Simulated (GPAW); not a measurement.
# BeSe (F-43m): dielectric function, part 2 of 2

Aim: the dielectric function of BeSe (F-43m), with and without local fields.

GPAW 26.7.0; LDA and many-body steps on it, plane waves.

So far. Step 3 (RPA response): The static value is 5.86. Step 4 (ALDA response): The static value is 6.22.

The database entry behind the starting cell differs from later determinations by our own check (about 1.3 % short), so it need not match the best structure at ambient conditions.

### 5. RPA response, local-field cutoff (8×8×8 mesh, 43 bands, screening to 100 eV, broadening 0.2 eV)

This step: linear response, RPA, on LDA, plane waves, PAW.

Contents of run.py:

```python
import json
import numpy as np
from gpaw.mpi import world
from gpaw.response.df import DielectricFunction

df = DielectricFunction('full.gpw',
    ecut=100,
    nbands=43,
    eta=0.2,
    frequencies={'type': 'nonlinear', 'domega0': 0.05, 'omega2': 10.0},
    intraband=False,
    txt='df.txt')
res = {'optical': {}, 'eels': []}
for d in 'x':
    y0, y = df.get_dielectric_function(direction=d, xc='RPA', filename=None)
    res['optical'][d] = [y0.real, y0.imag, y.real, y.imag]
res['w'] = df.get_frequencies()
for q_c in [[0.5, 0, 0]]:
    res['eels'].append(df.get_eels_spectrum(q_c=q_c, xc='RPA', filename=None))

if world.rank == 0:
    with open('result.json', 'w') as f:
        json.dump(res, f, default=lambda x: x.tolist())
```

The run is started by

```console
mpirun -n 4 gpaw python run.py
```

Numbers of over 12 decimals in the logs are rounded to 6 here.

What it wrote:

```text
Using integrator: PointIntegrator
NonLinearFrequencyDescriptor(from 0.000 to 73.126 eV, 364 points)
Nonperiodic BCs:  [False False False]
Using integrator: PointIntegrator
NonLinearFrequencyDescriptor(from 0.000 to 73.126 eV, 364 points)
Nonperiodic BCs:  [False False False]

Calculating chi0 body with:
    Ground state adapter containing:
    Number of spins: 1
    Number of kpoints: 512
    Number of irreducible kpoints: 29
    Number of completely occupied states: 4
    Number of partially occupied states: 4
    Occupied states memory: 0.565247 M / cpu

    Linear response parametrization:
    q_c: [0.0, 0.0, 0.0]
    Number of frequency points: 364
    Planewave cutoff: 100.0
    Number of bands: 43
    Number of planewaves: 65
    Broadening (eta): 0.2
    comm.size: 4
    kncomm.size: 4
    blockcomm.size: 1

    Memory estimate of potentially large arrays:
        chi0_wGG: 23.466492 M / cpu
Integrating chi0 body.

Symmetries of q_c:
    Direct symmetries (Uq -> q): 24
    Indirect symmetries (TUq -> q): 24
In total 48 allowed symmetries.

  [... matrices ...]
29 groups of equivalent kpoints. 94.3359375% reduction.

Integral kind: spectral function

Calculating chi0 optical extensions with:
    Ground state adapter containing:
    Number of spins: 1
    Number of kpoints: 512
    Number of irreducible kpoints: 29
    Number of completely occupied states: 4
    Number of partially occupied states: 4
    Occupied states memory: 0.565247 M / cpu

    Linear response parametrization:
    Number of frequency points: 364
    Planewave cutoff: 100.0
    Number of bands: 43
    Number of planewaves: 65
    Broadening (eta): 0.2
Integrating chi0 head and wings.

Symmetries of q_c:
    Direct symmetries (Uq -> q): 24
    Indirect symmetries (TUq -> q): 24
In total 48 allowed symmetries.

  [... matrices ...]
29 groups of equivalent kpoints. 94.3359375% reduction.

Integral kind: spectral function wings

Calculating chi0 body with:
    Ground state adapter containing:
    Number of spins: 1
    Number of kpoints: 512
    Number of irreducible kpoints: 29
    Number of completely occupied states: 4
    Number of partially occupied states: 4
    Occupied states memory: 0.565247 M / cpu

    Linear response parametrization:
    q_c: [0.5, 0.0, 0.0]
    Number of frequency points: 364
    Planewave cutoff: 100.0
    Number of bands: 43
    Number of planewaves: 76
    Broadening (eta): 0.2
    comm.size: 4
    kncomm.size: 4
    blockcomm.size: 1

    Memory estimate of potentially large arrays:
        chi0_wGG: 32.0810546875 M / cpu
Integrating chi0 body.

Symmetries of q_c:
    Direct symmetries (Uq -> q): 6
    Indirect symmetries (TUq -> q): 6
In total 12 allowed symmetries.

  [... matrices ...]
65 groups of equivalent kpoints. 87.3046875% reduction.

Integral kind: spectral function
```

It took 5.4 s on 4 MPI ranks of Arm Neoverse V1, shared host; peak memory 1.1 GiB; 21 s of CPU time.

Numbers from this step:

```
ε at zero frequency           : 5.749
the same without local fields : 6.639
```

The static value is 5.75.

### 6. RPA response, fewer bands (8×8×8 mesh, 9 bands, screening to 50 eV, broadening 0.2 eV)

run.py, as its differences from that of step 5:

```diff
@@ -6,4 +6,4 @@
 df = DielectricFunction('full.gpw',
-    ecut=100,
-    nbands=43,
+    ecut=50,
+    nbands=9,
     eta=0.2,
@@ -17,3 +17,3 @@
 res['w'] = df.get_frequencies()
-for q_c in [[0.5, 0, 0]]:
+for q_c in []:
     res['eels'].append(df.get_eels_spectrum(q_c=q_c, xc='RPA', filename=None))
```

The run is started by

```console
mpirun -n 4 gpaw python run.py
```

What it wrote:

```text
Using integrator: PointIntegrator
NonLinearFrequencyDescriptor(from 0.000 to 29.124 eV, 265 points)
Nonperiodic BCs:  [False False False]
Using integrator: PointIntegrator
NonLinearFrequencyDescriptor(from 0.000 to 29.124 eV, 265 points)
Nonperiodic BCs:  [False False False]

Calculating chi0 body with:
    Ground state adapter containing:
    Number of spins: 1
    Number of kpoints: 512
    Number of irreducible kpoints: 29
    Number of completely occupied states: 4
    Number of partially occupied states: 4
    Occupied states memory: 0.565247 M / cpu

[...]
Ground state adapter containing:
    Number of spins: 1
    Number of kpoints: 512
    Number of irreducible kpoints: 29
    Number of completely occupied states: 4
    Number of partially occupied states: 4
    Occupied states memory: 0.565247 M / cpu

    Linear response parametrization:
    Number of frequency points: 265
    Planewave cutoff: 50.0
    Number of bands: 9
    Number of planewaves: 27
    Broadening (eta): 0.2
Integrating chi0 head and wings.

Symmetries of q_c:
    Direct symmetries (Uq -> q): 24
    Indirect symmetries (TUq -> q): 24
In total 48 allowed symmetries.

  [... matrices ...]
29 groups of equivalent kpoints. 94.3359375% reduction.

Integral kind: spectral function wings
```

Elapsed: 3 s, on 4 MPI ranks; peak memory 0.49 GiB.

This step gave:

- ε at zero frequency: 5.787
- the same without local fields: 6.500

### 7. RPA response, scissors (8×8×8 mesh, 43 bands, screening to 50 eV, broadening 0.2 eV)

run.py, as its differences from that of step 6:

```diff
@@ -7,3 +7,3 @@
     ecut=50,
-    nbands=9,
+    nbands=43,
     eta=0.2,
@@ -11,2 +11,3 @@
     intraband=False,
+    eshift=0.5,
     txt='df.txt')
```

The run is started by

```console
mpirun -n 4 gpaw python run.py
```

What it wrote:

```text
Using integrator: PointIntegrator
NonLinearFrequencyDescriptor(from 0.000 to 73.126 eV, 364 points)
Nonperiodic BCs:  [False False False]
Using integrator: PointIntegrator
NonLinearFrequencyDescriptor(from 0.000 to 73.126 eV, 364 points)
Nonperiodic BCs:  [False False False]

Calculating chi0 body with:
    Ground state adapter containing:
    Number of spins: 1
    Number of kpoints: 512
    Number of irreducible kpoints: 29
    Number of completely occupied states: 4
    Number of partially occupied states: 4
    Occupied states memory: 0.565247 M / cpu

[...]
Ground state adapter containing:
    Number of spins: 1
    Number of kpoints: 512
    Number of irreducible kpoints: 29
    Number of completely occupied states: 4
    Number of partially occupied states: 4
    Occupied states memory: 0.565247 M / cpu

    Linear response parametrization:
    Number of frequency points: 364
    Planewave cutoff: 50.0
    Number of bands: 43
    Number of planewaves: 27
    Broadening (eta): 0.2
Integrating chi0 head and wings.

Symmetries of q_c:
    Direct symmetries (Uq -> q): 24
    Indirect symmetries (TUq -> q): 24
In total 48 allowed symmetries.

  [... matrices ...]
29 groups of equivalent kpoints. 94.3359375% reduction.

Integral kind: spectral function wings
```

Elapsed: 3.7 s, on 4 MPI ranks; peak memory 0.49 GiB; 14 s of CPU time.

Numbers from this step:

```
ε at zero frequency           : 5.546
the same without local fields : 6.249
```

The static value is 5.55.

### 8. RPA response, q off the mesh (8×8×8 mesh, 43 bands, screening to 30 eV, broadening 0.2 eV)

run.py, as its differences from that of step 7:

```diff
@@ -6,3 +6,3 @@
 df = DielectricFunction('full.gpw',
-    ecut=50,
+    ecut=30,
     nbands=43,
@@ -11,3 +11,2 @@
     intraband=False,
-    eshift=0.5,
     txt='df.txt')
@@ -18,3 +17,3 @@
 res['w'] = df.get_frequencies()
-for q_c in []:
+for q_c in [[0.137, 0, 0]]:
     res['eels'].append(df.get_eels_spectrum(q_c=q_c, xc='RPA', filename=None))
```

The run is started by

```console
mpirun -n 4 gpaw python run.py
```

What it wrote:

```text
Using integrator: PointIntegrator
NonLinearFrequencyDescriptor(from 0.000 to 73.126 eV, 364 points)
Nonperiodic BCs:  [False False False]
Using integrator: PointIntegrator
NonLinearFrequencyDescriptor(from 0.000 to 73.126 eV, 364 points)
Nonperiodic BCs:  [False False False]

Calculating chi0 body with:
    Ground state adapter containing:
    Number of spins: 1
    Number of kpoints: 512
    Number of irreducible kpoints: 29
    Number of completely occupied states: 4
    Number of partially occupied states: 4
    Occupied states memory: 0.565247 M / cpu

[...]
Number of frequency points: 364
    Planewave cutoff: 30.0
    Number of bands: 43
    Number of planewaves: 15
    Broadening (eta): 0.2
    comm.size: 4
    kncomm.size: 4
    blockcomm.size: 1

    Memory estimate of potentially large arrays:
        chi0_wGG: 1.249695 M / cpu
Integrating chi0 body.

Symmetries of q_c:
    Direct symmetries (Uq -> q): 6
    Indirect symmetries (TUq -> q): 0
In total 6 allowed symmetries.

  [... matrices ...]
120 groups of equivalent kpoints. 76.5625% reduction.

Integral kind: spectral function

--- the script ended with ---
ValueError: Requested k-point is not on the grid. Please check that your q-points of interest are commensurate with the k-point grid.
```

Wall time 13 s (4 MPI ranks); peak memory 0.77 GiB.

The run stopped with an error after 13 s.

The program's words: ValueError: Requested k-point is not on the grid. Please check that your q-points of interest are commensurate with the k-point grid.

The fault put into this input: q off the mesh.

### 9. The runs together

Times are wall times on 4 MPI ranks of Arm Neoverse V1, shared host, good to a factor of about two.

```
                                                                                            run  ε(0)  without local fields   time
                                                                                   RPA response  5.86                  6.64   10 s
                                                                                  ALDA response  6.22                  6.64  4.9 s
RPA response, local-field cutoff (8×8×8 mesh, 43 bands, screening to 100 eV, broadening 0.2 eV)  5.75                  6.64  5.4 s
         RPA response, fewer bands (8×8×8 mesh, 9 bands, screening to 50 eV, broadening 0.2 eV)  5.79                  6.50    3 s
           RPA response, scissors (8×8×8 mesh, 43 bands, screening to 50 eV, broadening 0.2 eV)  5.55                  6.25  3.7 s
```

### 10. Outcome

* RPA response: ε(0) 5.86
* ALDA response: ε(0) 6.22
* RPA response, local-field cutoff (8×8×8 mesh, 43 bands, screening to 100 eV, broadening 0.2 eV): ε(0) 5.75
* RPA response, fewer bands (8×8×8 mesh, 9 bands, screening to 50 eV, broadening 0.2 eV): ε(0) 5.79
* RPA response, scissors (8×8×8 mesh, 43 bands, screening to 50 eV, broadening 0.2 eV): ε(0) 5.55

In words: In the optical limit the electronic ε(0) is 5.86, against 6.64 without local fields. ALDA response: ε(0) = 6.22. RPA response, local-field cutoff (8×8×8 mesh, 43 bands, screening to 100 eV, broadening 0.2 eV): ε(0) = 5.75. RPA response, fewer bands (8×8×8 mesh, 9 bands, screening to 50 eV, broadening 0.2 eV): ε(0) = 5.79. RPA response, scissors (8×8×8 mesh, 43 bands, screening to 50 eV, broadening 0.2 eV): ε(0) = 5.55. ε(0) converges slowly with a Γ-centred mesh, and this one is not shown settled. Unless a shift is named, the levels are those of the density functional, and only a kernel with a long-range part can bind an exciton.

[Paths, hosts, dates, memory and timing lines, banners, echoed tables and standing remarks are left out of the program output.]

[Logs are printed without paths, hosts, clocks, repeated set-up lines and the standing remarks that a program may print on its own settings, such as how far it seeks lower states.]

[Runs of the session that timed out or met a known fault of the program may be left out.]

[Hosts, paths, dates, database ids (printed as entryN), source tags and the programs' standing remarks are cut or masked in the printed files.]
